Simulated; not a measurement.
# Optical spectrum of Eu2ZrSnO6, level by level

Settings are changed, step by step, from a base run on Eu2ZrSnO6.

Calculated with an electronic-structure code; DFT, PBE+U, plane-wave PAW, default files, scalar-relativistic, independent-particle optical response without local fields.

Most raw output is cut from this account.

### 1. Set-up

It takes space group Fm-3m (No. 225, cubic). Conventional cell: a = 8.296 Å, b = 8.296 Å, c = 8.296 Å, α = 90.00°, β = 90.00°, γ = 90.00°. Eu has 12 O at 2.93 Å nearest. Nearest to Sn lie 6 O at 2.06 Å. Zr has 6 O at 2.09 Å nearest. Nearest to O lie 1 Sn at 2.06 Å and 1 Zr at 2.09 Å and 4 Eu at 2.93 Å. Farther neighbours and most contacts between anions are not listed.

### 2. Spectrum

With the density converged, the vertical transitions are summed over the zone.

File input.yaml:

```yaml
crystal:
  lattice:
    - [0.0, 4.14788224, 4.14788224]
    - [4.14788224, 0.0, 4.14788224]
    - [4.14788224, 4.14788224, 0.0]
  atoms:
    - { symbol: Eu, position: [0.75, 0.75, 0.75], spin: 7.0 }
    - { symbol: Eu, position: [0.25, 0.25, 0.25], spin: 7.0 }
    - { symbol: Sn, position: [0.0, 0.0, 0.0] }
    - { symbol: Zr, position: [0.5, 0.5, 0.5] }
    - { symbol: O, position: [0.75202669, 0.75202669, 0.24797331] }
    - { symbol: O, position: [0.24797331, 0.24797331, 0.75202669] }
    - { symbol: O, position: [0.75202669, 0.24797331, 0.75202669] }
    - { symbol: O, position: [0.24797331, 0.75202669, 0.24797331] }
    - { symbol: O, position: [0.24797331, 0.75202669, 0.75202669] }
    - { symbol: O, position: [0.75202669, 0.24797331, 0.24797331] }
magnetization:
  spin_polarized: true
kpoints:
  mp_grid: { grid: [5, 5, 5] }
scf:
  occupations: { method: gaussian, width: 0.02 }
hamiltonian:
  xc: pbe
  pseudopotentials: { kind: paw }
  hubbard: [{ species: Eu, l: f, u_eff: 6 }]
output:
  optics:
    e_range: [0, 12]
    de: 0.05
    sigma: 0.15
    nscf_kmesh: { grid: [5, 5, 5] }
    bands: { spectra_wanted_up_to: 12 }
```

Launch:

```bash
$ dft run input.yaml --threads 4 --pin off --max-ram 8192MiB --backend cpu --events-out ev --progress --plain --runs-dir out
```

Run time: 4.7 min. Hardware: 4 threads of Arm Neoverse N1, shared host; peak memory 1.8 GiB.

Read-outs, printed or worked out from the files:

| Property | Result |
| --- | --- |
| magnetization | 14 μB |
| absolute magnetization | 14.21 μB |
| electronic dielectric constant ε∞, mean over x, y and z (by symmetry where fewer were run) | 4.884 |
| absorption onset, first axis (α over 10⁴ cm⁻¹, or the direct gap if that lies higher) | 3.587 eV |
| main peak of Im epsilon, first axis | 5.755 eV |
| photocurrent from vertical transitions in a film 500 nm thick on a perfect mirror (two passes), AM1.5G, no front reflection, all carriers collected | 0.4043 mA/cm² |
| least direct gap on the mesh | 2.916 eV |
| bands summed | 98 |
| spectra valid up to | 19.60 eV |
| program's estimate of the k-sum error in Im epsilon | 0.1 % |
| electrons in the f-sum | 49.79 |

Im ε, any direction against photon energy; read off at these points:

| photon energy (eV) | Im ε, any direction |
| --- | --- |
| 3.00 | 3.5e-4 |
| 3.50 | 0.0439 |
| 4.00 | 1.42 |
| 4.50 | 1.24 |
| 5.00 | 2.23 |
| 5.50 | 8.58 |
| 5.75 | 10.2 |
| 6.00 | 8.50 |
| 6.50 | 5.94 |
| 7.00 | 5.06 |
| 7.50 | 3.97 |
| 8.00 | 3.83 |
| 8.50 | 3.76 |
| 9.00 | 4.07 |
| 9.50 | 4.19 |
| 10.00 | 3.50 |
| 10.50 | 3.30 |
| 11.00 | 2.40 |
| 11.50 | 2.37 |
| 12.00 | 1.62 |

The Im ε, any direction has its highest peak at 5.75 eV. 

### 3. Volume, -6 %

Deforming the cell changes overlaps and with them gaps and oscillator strengths.

Edit input.yaml of step 2 so:

```diff
@@ -2,5 +2,5 @@
   lattice:
-    - [0.0, 4.14788224, 4.14788224]
-    - [4.14788224, 0.0, 4.14788224]
-    - [4.14788224, 4.14788224, 0.0]
+    - [0.0, 4.0632078229, 4.0632078229]
+    - [4.0632078229, 0.0, 4.0632078229]
+    - [4.0632078229, 4.0632078229, 0.0]
   atoms:
```

Wall time 3.6 min (4 threads); peak memory 1.8 GiB; 8.8 min of CPU time.

Read-outs, printed or worked out from the files:

```
absolute magnetization                                                                                                                              : 14.20 μB
electronic dielectric constant ε∞, mean over x, y and z (by symmetry where fewer were run)                                                          : 4.854
absorption onset, first axis (α over 10⁴ cm⁻¹, or the direct gap if that lies higher)                                                               : 3.529 eV
main peak of Im epsilon, first axis                                                                                                                 : 6.156 eV
photocurrent from vertical transitions in a film 500 nm thick on a perfect mirror (two passes), AM1.5G, no front reflection, all carriers collected : 0.4530 mA/cm²
least direct gap on the mesh                                                                                                                        : 3.265 eV
bands summed                                                                                                                                        : 97
spectra valid up to                                                                                                                                 : 20.12 eV
program's estimate of the k-sum error in Im epsilon                                                                                                 : 0.11 %
electrons in the f-sum                                                                                                                              : 50.28
```

The atoms keep their fractional positions in the strained cell; they aren't relaxed.

The runs together. The Im ε by photon energy; read off at these points:

```csv
photon energy (eV),base run,"volume, -6 %"
3.000,3.5e-4,0
3.250,0.00725,9.6e-4
3.500,0.0439,0.101
3.750,0.595,0.673
4.000,1.42,1.33
4.250,1.41,1.42
4.500,1.24,1.23
4.750,1.50,1.09
5.000,2.23,1.18
5.250,5.08,1.94
5.500,8.58,3.94
5.750,10.2,5.88
6.000,8.50,7.85
6.150,7.47,9.06
6.250,6.93,8.79
6.500,5.94,8.39
6.750,5.80,7.55
7.000,5.06,6.90
7.250,4.40,5.93
7.500,3.97,5.01
7.750,4.15,4.16
8.000,3.83,3.64
8.250,3.90,3.30
8.500,3.76,3.64
8.750,3.76,3.83
9.000,4.07,3.77
9.250,4.19,3.80
9.500,4.19,3.81
9.750,3.65,4.01
10.000,3.50,4.17
10.250,3.55,3.92
10.500,3.30,3.50
10.750,2.73,3.41
11.000,2.40,3.53
11.250,2.30,3.35
11.500,2.37,2.57
11.750,2.05,2.64
12.000,1.62,2.46
```

ε∞ goes from 4.88 to 4.85, the least direct gap goes from 2.92 to 3.26 eV, the onset goes from 3.59 to 3.53 eV and the main peak goes from 5.76 to 6.16 eV, in 78 % of the base run's time.

### 4. A changed input

In this try the input is made faulty on purpose, to show what that does.

Edit input.yaml of step 3 so:

```diff
@@ -2,5 +2,5 @@
   lattice:
-    - [0.0, 4.0632078229, 4.0632078229]
-    - [4.0632078229, 0.0, 4.0632078229]
-    - [4.0632078229, 4.0632078229, 0.0]
+    - [0.0, 4.14788224, 4.14788224]
+    - [4.14788224, 0.0, 4.14788224]
+    - [4.14788224, 4.14788224, 0.0]
   atoms:
@@ -22,2 +22,4 @@
   occupations: { method: gaussian, width: 0.02 }
+  max_iter: 2
+  convergence: { accept_max_iter: true }
 hamiltonian:
```

Elapsed: 3.3 min, on 4 threads; peak memory 1.8 GiB.

The fault put into the input: a ground state stopped after two or three iterations (scf.convergence = {"accept_max_iter": true}).

The base run's input doesn't have this fault.

### 5. Functional LDA

The cell stays as it is, so only the potential changes with the functional.

This step: DFT, LDA+U, plane-wave PAW, default files, scalar-relativistic, independent-particle optical response without local fields.

Edit input.yaml of step 4 so:

```diff
@@ -22,6 +22,4 @@
   occupations: { method: gaussian, width: 0.02 }
-  max_iter: 2
-  convergence: { accept_max_iter: true }
 hamiltonian:
-  xc: pbe
+  xc: lda
   pseudopotentials: { kind: paw }
```

Wall time 3.6 min (4 threads); peak memory 1.9 GiB.

This step gave:

* electronic dielectric constant ε∞, mean over x, y and z (by symmetry where fewer were run): 5.039
* absorption onset, first axis (α over 10⁴ cm⁻¹, or the direct gap if that lies higher): 3.422 eV
* main peak of Im epsilon, first axis: 5.652 eV
* photocurrent from vertical transitions in a film 500 nm thick on a perfect mirror (two passes), AM1.5G, no front reflection, all carriers collected: 0.7121 mA/cm²
* least direct gap on the mesh: 2.712 eV
* bands summed: 99
* spectra valid up to: 19.84 eV
* program's estimate of the k-sum error in Im epsilon: 0.1 %
* electrons in the f-sum: 50.27

The runs together. Im ε against photon energy; read off at these points:

```csv
photon energy (eV),base run,functional LDA
2.50,0,0
3.00,3.5e-4,0.00581
3.50,0.0439,0.332
4.00,1.42,1.54
4.50,1.24,1.36
5.00,2.23,2.96
5.50,8.58,9.58
5.65,9.77,10.3
5.75,10.2,9.95
6.00,8.50,8.14
6.50,5.94,5.94
7.00,5.06,5.14
7.50,3.97,4.07
8.00,3.83,3.95
8.50,3.76,3.93
9.00,4.07,4.05
9.50,4.19,4.22
10.00,3.50,3.59
10.50,3.30,3.32
11.00,2.40,2.58
11.50,2.37,2.42
12.00,1.62,1.52
```

ε∞ goes from 4.88 to 5.04, the least direct gap goes from 2.92 to 2.71 eV, the onset goes from 3.59 to 3.42 eV and the main peak goes from 5.76 to 5.65 eV, in 77 % of the base run's time.

### 6. Antiferromagnetic start

This step: DFT, PBE+U, plane-wave PAW, default files, scalar-relativistic, independent-particle optical response without local fields.

Edit input.yaml of step 5 so:

```diff
@@ -7,3 +7,3 @@
     - { symbol: Eu, position: [0.75, 0.75, 0.75], spin: 7.0 }
-    - { symbol: Eu, position: [0.25, 0.25, 0.25], spin: 7.0 }
+    - { symbol: Eu, position: [0.25, 0.25, 0.25], spin: -7.0 }
     - { symbol: Sn, position: [0.0, 0.0, 0.0] }
@@ -23,3 +23,3 @@
 hamiltonian:
-  xc: lda
+  xc: pbe
   pseudopotentials: { kind: paw }
```

Elapsed: 3.9 min, on 4 threads; peak memory 1.8 GiB; 13 min of CPU time.

This step gave:

- absolute magnetization: 14.13 μB
- electronic dielectric constant ε∞, mean over x, y and z (by symmetry where fewer were run): 4.879
- absorption onset, first axis (α over 10⁴ cm⁻¹, or the direct gap if that lies higher): 3.665 eV
- main peak of Im epsilon, first axis: 5.805 eV
- photocurrent from vertical transitions in a film 500 nm thick on a perfect mirror (two passes), AM1.5G, no front reflection, all carriers collected: 0.2789 mA/cm²
- least direct gap on the mesh: 3.065 eV
- bands summed: 91
- spectra valid up to: 17.42 eV
- program's estimate of the k-sum error in Im epsilon: 0.12 %
- electrons in the f-sum: 47.12

The runs together. Table of Im ε by photon energy; read off at these points:

```
photon energy (eV)  base run  antiferromagnetic start
             3.000    3.5e-4                        0
             3.250   0.00725                   8.4e-4
             3.500    0.0439                   0.0161
             3.750     0.595                    0.327
             4.000      1.42                     1.27
             4.250      1.41                     1.60
             4.500      1.24                     1.28
             4.750      1.50                     1.36
             5.000      2.23                     2.11
             5.250      5.08                     5.21
             5.500      8.58                     8.42
             5.750      10.2                     10.4
             5.800      10.1                     10.6
             6.000      8.50                     9.26
             6.250      6.93                     7.12
             6.500      5.94                     5.67
             6.750      5.80                     5.75
             7.000      5.06                     5.20
             7.250      4.40                     4.07
             7.500      3.97                     3.62
             7.750      4.15                     3.91
             8.000      3.83                     3.83
             8.250      3.90                     3.84
             8.500      3.76                     3.74
             8.750      3.76                     4.48
             9.000      4.07                     3.94
             9.250      4.19                     3.97
             9.500      4.19                     4.05
             9.750      3.65                     3.85
            10.000      3.50                     3.61
            10.250      3.55                     3.38
            10.500      3.30                     3.15
            10.750      2.73                     2.67
            11.000      2.40                     2.45
            11.250      2.30                     2.59
            11.500      2.37                     2.47
            11.750      2.05                     2.04
            12.000      1.62                     1.61
```

ε∞ stays at 4.88, the least direct gap goes from 2.92 to 3.07 eV, the onset goes from 3.59 to 3.67 eV and the main peak goes from 5.76 to 5.80 eV, at about the same cost.

### 7. Line width, 0.05 eV

Only the lines' width or shape changes, not the transitions.

Edit input.yaml of step 6 so:

```diff
@@ -7,3 +7,3 @@
     - { symbol: Eu, position: [0.75, 0.75, 0.75], spin: 7.0 }
-    - { symbol: Eu, position: [0.25, 0.25, 0.25], spin: -7.0 }
+    - { symbol: Eu, position: [0.25, 0.25, 0.25], spin: 7.0 }
     - { symbol: Sn, position: [0.0, 0.0, 0.0] }
@@ -30,3 +30,3 @@
     de: 0.05
-    sigma: 0.15
+    sigma: 0.05
     nscf_kmesh: { grid: [5, 5, 5] }
```

Run time: 2.9 min. Hardware: 4 threads; peak memory 1.9 GiB; 9.4 min of CPU time.

Numbers from this step:

```
absolute magnetization                                                                                                                              : 14.21 μB
electronic dielectric constant ε∞, mean over x, y and z (by symmetry where fewer were run)                                                          : 4.883
absorption onset, first axis (α over 10⁴ cm⁻¹, or the direct gap if that lies higher)                                                               : 3.643 eV
main peak of Im epsilon, first axis                                                                                                                 : 5.761 eV
photocurrent from vertical transitions in a film 500 nm thick on a perfect mirror (two passes), AM1.5G, no front reflection, all carriers collected : 0.3191 mA/cm²
least direct gap on the mesh                                                                                                                        : 2.916 eV
bands summed                                                                                                                                        : 97
spectra valid up to                                                                                                                                 : 19.84 eV
program's estimate of the k-sum error in Im epsilon                                                                                                 : 0.18 %
electrons in the f-sum                                                                                                                              : 49.43
```

The runs together. The Im ε by photon energy; read off at these points:

```
photon energy (eV)  base run  line width, 0.05 eV
              3.00    3.5e-4                    0
              3.25   0.00725              0.00829
              3.50    0.0439               0.0141
              3.75     0.595                0.622
              4.00      1.42                 1.58
              4.25      1.41                 1.39
              4.50      1.24                 1.19
              4.75      1.50                 1.49
              5.00      2.23                 2.09
              5.25      5.08                 4.66
              5.50      8.58                 8.24
              5.75      10.2                 11.1
              6.00      8.50                 8.43
              6.25      6.93                 6.97
              6.50      5.94                 5.87
              6.75      5.80                 5.95
              7.00      5.06                 4.93
              7.25      4.40                 4.36
              7.50      3.97                 3.86
              7.75      4.15                 4.31
              8.00      3.83                 3.74
              8.25      3.90                 4.01
              8.50      3.76                 3.74
              8.75      3.76                 3.83
              9.00      4.07                 4.13
              9.25      4.19                 4.00
              9.50      4.19                 4.31
              9.75      3.65                 3.59
             10.00      3.50                 3.53
             10.25      3.55                 3.64
             10.50      3.30                 3.33
             10.75      2.73                 2.74
             11.00      2.40                 2.41
             11.25      2.30                 2.26
             11.50      2.37                 2.46
             11.75      2.05                 2.03
             12.00      1.62                 1.56
```

ε∞ stays at 4.88, the least direct gap stays at 2.92 eV, the onset goes from 3.59 to 3.64 eV and the main peak stays at 5.76 eV, in 62 % of the base run's time.

### 8. The ladder

Missteps, static runs and runs along another axis are left out of this table.

Times are for 4 threads of Arm Neoverse N1, shared host. The runs compared:

```
no.                      run  least direct gap on the mesh (eV)  electronic dielectric constant ε∞, mean over x, y and z (by symmetry where fewer were run)  main peak of Im epsilon, first axis (eV)  absorption onset, first axis (α over 10⁴ cm⁻¹, or the direct gap if that lies higher) (eV)     time  memory (GiB)
  1                 spectrum                              2.916                                                                                       4.884                                     5.755                                                                                       3.587  4.7 min           1.8
  2             volume, -6 %                              3.265                                                                                       4.854                                     6.156                                                                                       3.529  3.6 min           1.8
  3           functional LDA                              2.712                                                                                       5.039                                     5.652                                                                                       3.422  3.6 min           1.9
  4  antiferromagnetic start                              3.065                                                                                       4.879                                     5.805                                                                                       3.665  3.9 min           1.8
  5      line width, 0.05 eV                              2.916                                                                                       4.883                                     5.761                                                                                       3.643  2.9 min           1.9
```

### 9. Results

| Item | Value |
| --- | --- |
| electronic dielectric constant ε∞, mean over x, y and z (by symmetry where fewer were run) (independent particles) | 4.88 |
| absorption onset, first axis (α over 10⁴ cm⁻¹, or the direct gap if that lies higher) | 3.59 eV |
| main peak of Im epsilon, first axis | 5.76 eV |
| photocurrent from vertical transitions in a film 500 nm thick on a perfect mirror (two passes), AM1.5G, no front reflection, all carriers collected | 0.404 mA/cm² |

In words: ε∞, missteps apart, moves most in “functional LDA” (+3 %). It changes by under 1 % in “volume, -6 %”, “antiferromagnetic start” and “line width, 0.05 eV”. The absorption coefficient passes 10⁴ cm⁻¹ only at 3.59 eV, 0.67 eV above the least direct gap: the lowest transitions are weak or forbidden for this polarisation, or few states take part. Across the runs of step 8 the least direct gap on the mesh runs from 2.71 eV (functional LDA) to 3.26 eV (volume, -6 %), while the wall time spans a factor of 1.6. Excitons and phonon-assisted transitions are missing, and so are local fields. In the base run ε includes the program's bounded estimate of what the bands above those summed add. Spin-orbit coupling is left out although heavy atoms are present. Another magnetic start ended 0 meV an atom apart, in effect the same energy.

[Logs are printed without paths, hosts, clocks, repeated set-up lines and the standing remarks that a program may print on its own settings, such as how far it seeks lower states.]

[Hosts, paths, dates, database ids (printed as entryN), source tags and the programs' standing remarks are cut or masked in the printed files.]
